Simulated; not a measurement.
## ZrOs (Pm-3m): heat capacity C_V against temperature, fitted and tested on a withheld row

System: ZrOs (Pm-3m), 1 Zr and 1 Os in the cell. Cell as run: a = 3.247, b = 3.247, c = 3.247 Å, angles 90.0, 90.0, 90.0°, 2 atoms. From the study “ZrOs (Pm-3m): phonons and vibrational spectra”.

Method: DFT PBEsol, scalar-relativistic, plane waves, PAW; PAW set soft_1. Settings shared by all rows: cutoff 420 eV, 16×16×16 k-mesh, 4×4×4 q-mesh, Methfessel-Paxton occupations, smearing width 0.2 eV, PAW set soft 1. Spin-orbit coupling is left out, which can matter for the heavy elements here. These are harmonic frequencies at zero temperature: anharmonic shifts, linewidths and thermal expansion are left out.

Harmonic thermodynamic functions per atom, from the density of states. Interpolated from a 4×4×4 q mesh.

Computed values, one withheld:

| temperature (K) | heat capacity C_V (J/mol-atom/K) |
| --- | --- |
| 0 | 0.00 |
| 50 | 6.24 |
| 100 | 15.85 |
| 200 | 22.00 |
| 300 | 23.56 |
| 400 | ? |
| 500 | 24.43 |
| 600 | 24.58 |
| 700 | 24.68 |
| 800 | 24.74 |
| 900 | 24.78 |
| 1000 | 24.81 |

Q: What heat capacity C_V should the row at temperature = 400 K hold? Fit a suitable law to the other rows.

**Law.** At high temperature the harmonic heat capacity approaches 3R as C_V = 3R (1 − Θ²/20T² + b/T⁴), a parabola in 1/T², with Θ the second-moment Debye temperature. Only rows above 0.85 × 3R are used. In symbols, C_V = c0 + c1 w + c2 w², w = 10⁴/T², with heat capacity C_V in J/mol-atom/K.

**Fit.** Least squares on 8 rows gives c0 = 24.9396, c1 = -12.9467 and c2 = 4.7529.

| temperature (K) | w | computed | fit | computed − fit |
| --- | --- | --- | --- | --- |
| 200 | 0.25 | 22.00 | 22.000 | 0.000 |
| 300 | 0.11111 | 23.56 | 23.560 | 0.000 |
| 500 | 0.04 | 24.43 | 24.429 | 0.001 |
| 600 | 0.027778 | 24.58 | 24.584 | -0.004 |
| 700 | 0.020408 | 24.68 | 24.677 | 0.003 |
| 800 | 0.015625 | 24.74 | 24.738 | 0.002 |
| 900 | 0.012346 | 24.78 | 24.780 | 0.000 |
| 1000 | 0.01 | 24.81 | 24.811 | -0.001 |

The intercept, 24.94, stands against 3R = 24.94 J/(mol K). From the linear term, Θ = √(−20 × 10⁴ c1 / c0) = 322 K.

**Prediction.** At temperature = 400 K, w = 0.0625, so the law predicts 24.149 J/mol-atom/K. The computed value is 24.15 J/mol-atom/K, within one unit of its last digit of the prediction. The row lies between fitted rows, so this is an interpolation. The miss is of the size of the rounding of the printed values.

Cost of the run (DFPT phonons, PBEsol, ZrOs, 2 atoms, k-mesh 16×16×16, cutoff 420 eV, q-mesh 4×4×4): 16 min of wall time on 4 threads of Arm Neoverse N1, shared host.

[Hosts, paths, dates, database ids (printed as entryN), source tags and the programs' standing remarks are cut or masked in the printed files.]
